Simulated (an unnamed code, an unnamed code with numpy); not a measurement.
# FeAs2 (Lollingite): the band gap under zero-point and thermal motion, part 3 of 5

How does the gap of FeAs2 (Lollingite) change when the atoms vibrate? The cell was relaxed beforehand at this level; its volume lies 5.9 % under that of the starting entry.

unnamed code; DFT LDA, scalar-relativistic, plane waves, PAW.

So far, highest frequency on the path or at a solved wavevector (cm⁻¹): step 5 (phonons, q mesh 1×1×2) 354.

### 7. Thermal line, sign 1

All modes are displaced at once by their r.m.s. amplitudes at 0 K with random signs.

Contents of input.yaml:

```yaml
crystal:
  lattice:
    - [5.2029864882, 0.0, 0.0]
    - [0.0, 5.8581415471, 0.0]
    - [0.0, 0.0, 5.6444672042]
  atoms:
    - { symbol: Fe, position: [0.0080835398, 0.0041243583, -0.0023950166] }
    - { symbol: Fe, position: [-0.0041571279, -0.0060769849, 0.4893164126] }
    - { symbol: Fe, position: [0.4973043439, 0.5012370876, 0.2484870841] }
    - { symbol: Fe, position: [0.4941175408, 0.5046080742, 0.7539558866] }
    - { symbol: As, position: [0.1863719396, 0.3625225572, 0.0044988946] }
    - { symbol: As, position: [0.1808489398, 0.3660422275, 0.5115076057] }
    - { symbol: As, position: [0.8283050637, 0.6414836226, 0.0036724948] }
    - { symbol: As, position: [0.8180157964, 0.6396175753, 0.4928840284] }
    - { symbol: As, position: [0.6713326902, 0.123887895, 0.248086444] }
    - { symbol: As, position: [0.6732978046, 0.1459926438, 0.7497299967] }
    - { symbol: As, position: [0.322486659, 0.8597613172, 0.2464294391] }
    - { symbol: As, position: [0.3228083898, 0.8577907466, 0.7511186767] }
kpoints:
  mp_grid: { grid: [3, 3, 3] }
hamiltonian:
  xc: lda
scf:
  occupations: { method: gaussian, width: 0.01 }
  n_extra_bands: 8
output:
  stress: true
  eigenvalues: true
  eigenstates: { kpoints: [[0.5, 0.5, 0.0], [0.0, 0.0, 0.424512443]] }
```

The run is started by

```sh
$ dft run input.yaml --threads 16 --pin off --max-ram 61440MiB --backend cuda --events-out ev --progress --plain --runs-dir out
```

Numbers of over 12 decimals in the logs are rounded to 6 here.

What it wrote:

```text
[...]
GPU FFT provider: cuFFT
GPU libraries: cuBLAS 13.8.1, cuFFT 12.4.0, cuSOLVER 12.3.2
[...]
Crystal: 12 atoms, lattice volume = 172.042 Å³
Basis set: ecut = 420 eV, 3365 PW (Γ)
Bands: 100, of which v1, the nominal top of the filled ones, is band 92 counted from 1 (91 counted from 0)
Symmetry: 1 space group operations
[...]
k-points: 14 of 27 (time reversal used)
[...]
GPU buffer pool allocated for 57600 grid points (all kernels)
[...]
SCF iter   1: F=—  HF=-55873.757487 eV  |F-HF|=—  |Δ(HF+E_count)|=         —  Δρ=1.05e-2  dr2=1.02e-1  ethr=1.77e-3  ⟨swp⟩=6.0  Hψ=5007  notcnv=0
[...]
SCF iter   8: F=-55873.734936 eV  HF=-55873.734936 eV  |F-HF|=1.01e-8  |Δ(HF+E_count)|=   9.51e-8  Δρ=3.87e-6  dr2=2.19e-8  ethr=5.43e-11  ⟨swp⟩=8.7  Hψ=6957  notcnv=0
SCF 1 converged in 8 iterations: F = -55873.734936 eV  dr2 = 2.19e-8
[...]
SCF converged after 8 iterations
Free energy (F): -55873.734936 eV
[...]
Internal energy: -55873.734936 eV  (E = F + TS)
E sigma→0 (E₀):  -55873.734936 eV
Fermi energy:    15.552076 eV
[...]
--- Stress (GPa, compression-positive) ---
        0.600402       0.626256       0.421430
        0.626255       0.759144       0.149018
        0.421430       0.149018       0.118201
  P = ⅓ Tr σ = 0.4926 GPa (4.926 kbar)
--- Band table (eV; the first three rows and the last of 14) ---
  k-point 0: bands = [... 88 lower, 15.0882, 15.1988, 15.2269, 15.3377, 16.0099, 16.0253, 17.1698, 17.3725, ... 4 higher]
  k-point 1: bands = [... 88 lower, 14.8312, 15.0413, 15.0794, 15.1253, 15.6911, 16.0231, 16.1381, 17.1695, ... 4 higher]
  k-point 2: bands = [... 88 lower, 15.0045, 15.1681, 15.1891, 15.2613, 16.0063, 16.0215, 16.7580, 16.7855, ... 4 higher]
  k-point 13: bands = [... 88 lower, 15.0027, 15.1305, 15.2017, 15.2775, 15.9727, 16.3578, 16.9690, 17.1280, ... 4 higher]
```

Elapsed: 1.5 s, on 1 × NVIDIA GB200 with 16 threads of Arm Neoverse V2, shared host; peak memory 1.2 GiB; 3.6 s of CPU time.

This step gave:

```
free energy     : -55873.7349 eV
pressure        : 0.4926 GPa
energy per atom : -4656.1446 eV
```

From the run's Fermi level; bands 1 to 92 are filled. Levels at the listed points:

```tsv
k1	k2	k3	band 90 (eV)	band 91 (eV)	band 92 (eV)	band 93 (eV)	band 94 (eV)	band 95 (eV)
0.5	0.5	0	-0.2466	-0.1564	-0.006	0.4846	0.5301	1.371
0	0	0.4245	-0.6229	-0.5478	-0.4971	0.0997	0.2316	0.7348
```

The run ends at a pressure of 0.49 GPa.

### 8. Displaced supercell, sign -1

The mirror configuration, which cancels the odd orders.

Contents of input.yaml:

```yaml
crystal:
  lattice:
    - [5.2029864882, 0.0, 0.0]
    - [0.0, 5.8581415471, 0.0]
    - [0.0, 0.0, 5.6444672042]
  atoms:
    - { symbol: Fe, position: [-0.0080835398, -0.0041243583, 0.0023950166] }
    - { symbol: Fe, position: [0.0041571279, 0.0060769849, 0.5106835874] }
    - { symbol: Fe, position: [0.5026956561, 0.4987629124, 0.2515129159] }
    - { symbol: Fe, position: [0.5058824592, 0.4953919258, 0.7460441134] }
    - { symbol: As, position: [0.173311887, 0.3581100884, -0.0044988946] }
    - { symbol: As, position: [0.1788348868, 0.3545904181, 0.4884923943] }
    - { symbol: As, position: [0.8120111097, 0.6378837318, -0.0036724948] }
    - { symbol: As, position: [0.822300377, 0.6397497791, 0.5071159716] }
    - { symbol: As, position: [0.6883511364, 0.1554794594, 0.251913556] }
    - { symbol: As, position: [0.686386022, 0.1333747106, 0.7502700033] }
    - { symbol: As, position: [0.3178295144, 0.8608713284, 0.2535705609] }
    - { symbol: As, position: [0.3175077836, 0.862841899, 0.7488813233] }
kpoints:
  mp_grid: { grid: [3, 3, 3] }
hamiltonian:
  xc: lda
scf:
  occupations: { method: gaussian, width: 0.01 }
  n_extra_bands: 8
output:
  stress: true
  eigenvalues: true
  eigenstates: { kpoints: [[0.5, 0.5, 0.0], [0.0, 0.0, 0.424512443]] }
```

What it wrote:

```text
[...]
GPU FFT provider: cuFFT
GPU libraries: cuBLAS 13.8.1, cuFFT 12.4.0, cuSOLVER 12.3.2
[...]
Crystal: 12 atoms, lattice volume = 172.042 Å³
Basis set: ecut = 420 eV, 3365 PW (Γ)
Bands: 100, of which v1, the nominal top of the filled ones, is band 92 counted from 1 (91 counted from 0)
Symmetry: 1 space group operations
[...]
k-point 0: bands = [... 88 lower, 15.1026, 15.1849, 15.2203, 15.2956, 16.0002, 16.0310, 17.1316, 17.3711, ... 4 higher]
  k-point 1: bands = [... 88 lower, 14.7878, 15.0302, 15.0726, 15.1214, 15.6778, 16.0352, 16.2076, 17.1535, ... 4 higher]
  k-point 2: bands = [... 88 lower, 15.0529, 15.1400, 15.1970, 15.2195, 15.9915, 16.0132, 16.7520, 16.7739, ... 4 higher]
  k-point 13: bands = [... 88 lower, 14.9780, 15.1343, 15.1691, 15.2928, 15.9857, 16.3125, 16.9837, 17.1544, ... 4 higher]
[key lines of the parts left out:]
SCF converged after 8 iterations
Free energy (F): -55873.734613 eV
Fermi energy:    15.554551 eV
P = ⅓ Tr σ = 0.7229 GPa (7.229 kbar)
```

Wall time 1.5 s (1 × NVIDIA GB200 with 16 threads); peak memory 1.2 GiB.

This step gave:

* free energy: -55873.7346 eV
* pressure: 0.7229 GPa

From the run's Fermi level; bands 1 to 92 are filled. Levels at the listed points:

```tsv
k1	k2	k3	band 90 (eV)	band 91 (eV)	band 92 (eV)	band 93 (eV)	band 94 (eV)	band 95 (eV)
0.5	0.5	0	-0.302	-0.0893	0.0359	0.4406	0.495	1.355
0	0	0.4245	-0.6606	-0.5514	-0.4948	0.0884	0.2372	0.8179
```

The run ends at a pressure of 0.72 GPa.

### 9. The gap's renormalisation, supercell 1×1×2, supercell k mesh 3×3×3

Each thermal configuration displaces all atoms of the supercell along all modes at once, with r.m.s. amplitudes and random signs, and is paired with its mirror image. A pair's edges are averaged and taken against the cell at rest. The pairs give the spread. Only the first pair of displaced runs is shown.

This step: DFT LDA, scalar-relativistic, plane waves, PAW (unnamed code with numpy post-processing).

This step gave:

| Property | Result |
| --- | --- |
| gap at rest | 0.2008 eV |
| modes left out | 0 |
| atoms | 12 |
| zero point renormalisation | -47.2 meV |
| Fröhlich term left out | -23.3 meV at 0 K: isotropic Froehlich term of the waves longer than the supercell, not in the shifts above |

Fixed cell; edges from the mean electrostatic potential; means over the degenerate sets; no Froehlich term for waves longer than the supercell; rows above 0 K are left out, by a rule for cells under 30 atoms. Renormalisation, by row:

```tsv
T (K)	pairs of lines	gap shift (meV)	standard error (meV)	valence edge (meV)	conduction edge (meV)	potential energy (meV/atom)	harmonic value (meV/atom)	pressure change (GPa)
0	6	-47.2	5.9	27.5	-19.7	20.64	20.67	0.58
```

### 10. Phonons, q mesh 2×2×3

This step: DFT LDA, scalar-relativistic, plane waves, PAW (unnamed code).

System of this step: FeAs2 (Lollingite). It takes space group Pnnm (No. 58, orthorhombic). Conventional cell: a = 5.203 Å, b = 5.858 Å, c = 2.822 Å, α = 90.00°, β = 90.00°, γ = 90.00°. Nearest to Fe lie 6 As at 2.31 to 2.33 Å. As has 3 Fe at 2.31 to 2.33 Å and 1 As at 2.49 Å nearest. Farther neighbours are not listed.

Contents of input.yaml:

```yaml
crystal:
  lattice:
    - [5.2029864882, 0.0, 0.0]
    - [0.0, 5.8581415471, 0.0]
    - [0.0, 0.0, 2.8222336021]
  atoms:
    - { symbol: Fe, position: [0.0, 0.0, 0.0] }
    - { symbol: Fe, position: [0.5, 0.5, 0.5] }
    - { symbol: As, position: [0.1798419133, 0.3603163228, 0.0] }
    - { symbol: As, position: [0.8201580867, 0.6396836772, 0.0] }
    - { symbol: As, position: [0.6798419133, 0.1396836772, 0.5] }
    - { symbol: As, position: [0.3201580867, 0.8603163228, 0.5] }
kpoints:
  mp_grid: { grid: [8, 6, 12] }
hamiltonian:
  xc: lda
scf:
  occupations: { method: fixed }
output:
  eigenvalues: true
phonons:
  method: dfpt
  qmesh: [2, 2, 3]
  temperatures: { t_max: 1000, t_step: 50 }
  qpath:
    path:
      - [[0.0, 0.0, 0.0], [0.0, 0.0, 0.5], [0.5, 0.0, 0.5], [0.5, 0.0, 0.0], [0.0, 0.0, 0.0], [0.0, 0.5, 0.0], [0.0, 0.5, 0.5], [0.5, 0.5, 0.5], [0.5, 0.5, 0.0], [0.0, 0.5, 0.0]]
      - [[0.5, 0.0, 0.0], [0.5, 0.5, 0.0]]
      - [[0.0, 0.5, 0.5], [0.0, 0.0, 0.5]]
    npoints: 10
```

What it wrote:

```text
Warning: phonons: the dynamical matrix that this run interpolates holds no multipole term above the dipole-dipole one, and a site of this crystal is no centre of inversion, so its interpolated transverse optical and acoustic branches and sound speeds can stay off near Gamma, and the density of states and the thermodynamics with them. What a run solves at a wave vector of phonons.qpoints, Gamma apart, where the deck admits one, is free of this, and under fd what a larger phonons.supercell samples
[...]
optical modes at Γ + LO–TO along q̂ = [0.0000, 1.0000, 0.0000]:
      ω (cm⁻¹)  modes    IR ((D/Å)²/amu)
[...]
optical modes at Γ + LO–TO along q̂ = [0.0000, 0.0000, 1.0000]:
      ω (cm⁻¹)  modes    IR ((D/Å)²/amu)
[...]
296.54      1             0.2538
        321.49      1            45.2212
        348.47      1            58.7524
        348.67      1            26.3722
--- Phonons (arbitrary-q DFPT): 8 irreducible q on the 2×2×3 mesh ---
[...]
interpolated dispersion: 114 rows × 18 modes
[...]
[key lines of the parts left out:]
SCF converged after 12 iterations
```

Wall time 36 s (1 × NVIDIA GB200 with 16 threads); peak memory 6.2 GiB; 3.4 min of CPU time.

### 11. The crystal at rest, 72 atoms

System of this step: FeAs2 (Lollingite). The cell holds 72 atoms: 24 Fe and 48 As. Its edges and angles: a = 10.406 Å, b = 11.716 Å, c = 8.467 Å, α = 90.0°, β = 90.0°, γ = 90.0°. It derives from FeAs2, repeated 2×2×3.

Contents of input.yaml:

```yaml
crystal:
  lattice:
    - [10.4059729764, 0.0, 0.0]
    - [0.0, 11.7162830942, 0.0]
    - [0.0, 0.0, 8.4667008063]
  atoms:
    - { symbol: Fe, position: [0.0, 0.0, 0.0] }
    - { symbol: Fe, position: [0.5, 0.0, 0.0] }
    - { symbol: Fe, position: [0.0, 0.5, 0.0] }
    - { symbol: Fe, position: [0.5, 0.5, 0.0] }
    - { symbol: Fe, position: [0.0, 0.0, 0.3333333333] }
    - { symbol: Fe, position: [0.5, 0.0, 0.3333333333] }
    - { symbol: Fe, position: [0.0, 0.5, 0.3333333333] }
    - { symbol: Fe, position: [0.5, 0.5, 0.3333333333] }
    - { symbol: Fe, position: [0.0, 0.0, 0.6666666667] }
    - { symbol: Fe, position: [0.5, 0.0, 0.6666666667] }
    - { symbol: Fe, position: [0.0, 0.5, 0.6666666667] }
    - { symbol: Fe, position: [0.5, 0.5, 0.6666666667] }
    - { symbol: Fe, position: [0.25, 0.25, 0.1666666667] }
    - { symbol: Fe, position: [0.75, 0.25, 0.1666666667] }
    - { symbol: Fe, position: [0.25, 0.75, 0.1666666667] }
    - { symbol: Fe, position: [0.75, 0.75, 0.1666666667] }
    - { symbol: Fe, position: [0.25, 0.25, 0.5] }
    - { symbol: Fe, position: [0.75, 0.25, 0.5] }
    - { symbol: Fe, position: [0.25, 0.75, 0.5] }
    - { symbol: Fe, position: [0.75, 0.75, 0.5] }
    - { symbol: Fe, position: [0.25, 0.25, 0.8333333333] }
    - { symbol: Fe, position: [0.75, 0.25, 0.8333333333] }
    - { symbol: Fe, position: [0.25, 0.75, 0.8333333333] }
    - { symbol: Fe, position: [0.75, 0.75, 0.8333333333] }
    - { symbol: As, position: [0.0899209566, 0.1801581614, 0.0] }
    - { symbol: As, position: [0.5899209566, 0.1801581614, 0.0] }
    - { symbol: As, position: [0.0899209566, 0.6801581614, 0.0] }
    - { symbol: As, position: [0.5899209566, 0.6801581614, 0.0] }
    - { symbol: As, position: [0.0899209566, 0.1801581614, 0.3333333333] }
    - { symbol: As, position: [0.5899209566, 0.1801581614, 0.3333333333] }
    - { symbol: As, position: [0.0899209566, 0.6801581614, 0.3333333333] }
    - { symbol: As, position: [0.5899209566, 0.6801581614, 0.3333333333] }
    - { symbol: As, position: [0.0899209566, 0.1801581614, 0.6666666667] }
    - { symbol: As, position: [0.5899209566, 0.1801581614, 0.6666666667] }
    - { symbol: As, position: [0.0899209566, 0.6801581614, 0.6666666667] }
    - { symbol: As, position: [0.5899209566, 0.6801581614, 0.6666666667] }
    - { symbol: As, position: [0.4100790434, 0.3198418386, 0.0] }
    - { symbol: As, position: [0.9100790434, 0.3198418386, 0.0] }
    - { symbol: As, position: [0.4100790434, 0.8198418386, 0.0] }
    - { symbol: As, position: [0.9100790434, 0.8198418386, 0.0] }
    - { symbol: As, position: [0.4100790434, 0.3198418386, 0.3333333333] }
    - { symbol: As, position: [0.9100790434, 0.3198418386, 0.3333333333] }
    - { symbol: As, position: [0.4100790434, 0.8198418386, 0.3333333333] }
    - { symbol: As, position: [0.9100790434, 0.8198418386, 0.3333333333] }
    - { symbol: As, position: [0.4100790434, 0.3198418386, 0.6666666667] }
    - { symbol: As, position: [0.9100790434, 0.3198418386, 0.6666666667] }
    - { symbol: As, position: [0.4100790434, 0.8198418386, 0.6666666667] }
    - { symbol: As, position: [0.9100790434, 0.8198418386, 0.6666666667] }
    - { symbol: As, position: [0.3399209566, 0.0698418386, 0.1666666667] }
    - { symbol: As, position: [0.8399209566, 0.0698418386, 0.1666666667] }
    - { symbol: As, position: [0.3399209566, 0.5698418386, 0.1666666667] }
    - { symbol: As, position: [0.8399209566, 0.5698418386, 0.1666666667] }
    - { symbol: As, position: [0.3399209566, 0.0698418386, 0.5] }
    - { symbol: As, position: [0.8399209566, 0.0698418386, 0.5] }
    - { symbol: As, position: [0.3399209566, 0.5698418386, 0.5] }
    - { symbol: As, position: [0.8399209566, 0.5698418386, 0.5] }
    - { symbol: As, position: [0.3399209566, 0.0698418386, 0.8333333333] }
    - { symbol: As, position: [0.8399209566, 0.0698418386, 0.8333333333] }
    - { symbol: As, position: [0.3399209566, 0.5698418386, 0.8333333333] }
    - { symbol: As, position: [0.8399209566, 0.5698418386, 0.8333333333] }
    - { symbol: As, position: [0.1600790434, 0.4301581614, 0.1666666667] }
    - { symbol: As, position: [0.6600790434, 0.4301581614, 0.1666666667] }
    - { symbol: As, position: [0.1600790434, 0.9301581614, 0.1666666667] }
    - { symbol: As, position: [0.6600790434, 0.9301581614, 0.1666666667] }
    - { symbol: As, position: [0.1600790434, 0.4301581614, 0.5] }
    - { symbol: As, position: [0.6600790434, 0.4301581614, 0.5] }
    - { symbol: As, position: [0.1600790434, 0.9301581614, 0.5] }
    - { symbol: As, position: [0.6600790434, 0.9301581614, 0.5] }
    - { symbol: As, position: [0.1600790434, 0.4301581614, 0.8333333333] }
    - { symbol: As, position: [0.6600790434, 0.4301581614, 0.8333333333] }
    - { symbol: As, position: [0.1600790434, 0.9301581614, 0.8333333333] }
    - { symbol: As, position: [0.6600790434, 0.9301581614, 0.8333333333] }
kpoints:
  mp_grid: { grid: [2, 2, 2] }
hamiltonian:
  xc: lda
scf:
  occupations: { method: gaussian, width: 0.01 }
  n_extra_bands: 18
output:
  stress: true
  eigenvalues: true
  eigenstates: { kpoints: [[0.0, 0.0, 0.5], [0.0, 0.0, 0.136768665]] }
```

What it wrote:

```text
[...]
Crystal: 72 atoms, lattice volume = 1032.254 Å³
Basis set: ecut = 420 eV, 20225 PW (Γ)
Bands: 570, of which v1, the nominal top of the filled ones, is band 552 counted from 1 (551 counted from 0)
Symmetry: 96 space group operations
[...]
k-points: 8
[...]
SCF 1 converged in 10 iterations: F = -335243.999734 eV  dr2 = 2.63e-9
[...]
SCF converged after 10 iterations
Free energy (F): -335243.999734 eV
[...]
Internal energy: -335243.999734 eV  (E = F + TS)
E sigma→0 (E₀):  -335243.999734 eV
Fermi energy:    15.580950 eV
[...]
```

Wall time 4.4 s (1 × NVIDIA GB200 with 16 threads); peak memory 1.7 GiB.

The run ends at a pressure of 0.05 GPa.

### 12. The gap's renormalisation, supercell 2×2×3, supercell k mesh 2×2×2

This step: DFT LDA, scalar-relativistic, plane waves, PAW (unnamed code with numpy post-processing).

Fixed cell; edges from the mean electrostatic potential; means over the degenerate sets; no Froehlich term for waves longer than the supercell. Renormalisation, by row:

```tsv
T (K)	pairs of lines	gap shift (meV)	standard error (meV)	valence edge (meV)	conduction edge (meV)	potential energy (meV/atom)	harmonic value (meV/atom)	pressure change (GPa)
0	3	-67	3.5	56.2	-10.8	21.54	21.51	0.59
300	3	-109.6	4.4	96.9	-12.7	42.5	42.52	1.07
600	3	-169.7	4	158.8	-10.9	78.43	78.66	1.95
```

### 13. Phonons, q mesh 2×2×4

This step: DFT LDA, scalar-relativistic, plane waves, PAW (unnamed code).

System of this step: FeAs2 (Lollingite). It takes space group Pnnm (No. 58, orthorhombic). Conventional cell: a = 5.203 Å, b = 5.858 Å, c = 2.822 Å, α = 90.00°, β = 90.00°, γ = 90.00°. Nearest to Fe lie 6 As at 2.31 to 2.33 Å. Nearest to As lie 3 Fe at 2.31 to 2.33 Å and 1 As at 2.49 Å. Farther neighbours are not listed.

Contents of input.yaml:

```yaml
crystal:
  lattice:
    - [5.2029864882, 0.0, 0.0]
    - [0.0, 5.8581415471, 0.0]
    - [0.0, 0.0, 2.8222336021]
  atoms:
    - { symbol: Fe, position: [0.0, 0.0, 0.0] }
    - { symbol: Fe, position: [0.5, 0.5, 0.5] }
    - { symbol: As, position: [0.1798419133, 0.3603163228, 0.0] }
    - { symbol: As, position: [0.8201580867, 0.6396836772, 0.0] }
    - { symbol: As, position: [0.6798419133, 0.1396836772, 0.5] }
    - { symbol: As, position: [0.3201580867, 0.8603163228, 0.5] }
kpoints:
  mp_grid: { grid: [8, 6, 12] }
hamiltonian:
  xc: lda
scf:
  occupations: { method: fixed }
output:
  eigenvalues: true
phonons:
  method: dfpt
  qmesh: [2, 2, 4]
  temperatures: { t_max: 1000, t_step: 50 }
  qpath:
    path:
      - [[0.0, 0.0, 0.0], [0.0, 0.0, 0.5], [0.5, 0.0, 0.5], [0.5, 0.0, 0.0], [0.0, 0.0, 0.0], [0.0, 0.5, 0.0], [0.0, 0.5, 0.5], [0.5, 0.5, 0.5], [0.5, 0.5, 0.0], [0.0, 0.5, 0.0]]
      - [[0.5, 0.0, 0.0], [0.5, 0.5, 0.0]]
      - [[0.0, 0.5, 0.5], [0.0, 0.0, 0.5]]
    npoints: 10
```

What it wrote:

```text
[...]
Crystal: 6 atoms, lattice volume = 86.021 Å³
Basis set: ecut = 420 eV, 1683 PW (Γ), exchange–correlation on 72×80×40 points (8 copies of the dense FFT grid, shifted against one another)
Bands: 56, of which v1, the nominal top of the filled ones, is band 46 counted from 1 (45 counted from 0)
Symmetry: 8 space group operations
k-points: 140 of 576
[...]
165.26      1             4.1240
        187.42      1             3.7651
        241.26      1             0.0000
        247.90      1             0.0000
        248.07      1             0.0000
        277.27      1             0.0000
        280.46      1            14.7820
        295.17      1             0.0000
        296.54      1             0.2538
        321.49      1            45.2212
        348.47      1            58.7524
        348.67      1            26.3722
--- Phonons (arbitrary-q DFPT): 12 irreducible q on the 2×2×4 mesh ---
[...]
interpolated dispersion: 114 rows × 18 modes
[...]
[key lines of the parts left out:]
SCF converged after 12 iterations
```

Wall time 42 s (1 × NVIDIA GB200 with 16 threads); peak memory 6.1 GiB; 3.6 min of CPU time.

(Continued in part 4 of 5.)

[Launcher and loader lines and one remark on files are left out of these logs.]

[Logs are printed without paths, hosts, clocks, repeated set-up lines and the standing remarks that a program may print on its own settings, such as how far it seeks lower states.]

[Hosts, paths, dates, database ids (printed as entryN), source tags and the programs' standing remarks are cut or masked in the printed files.]
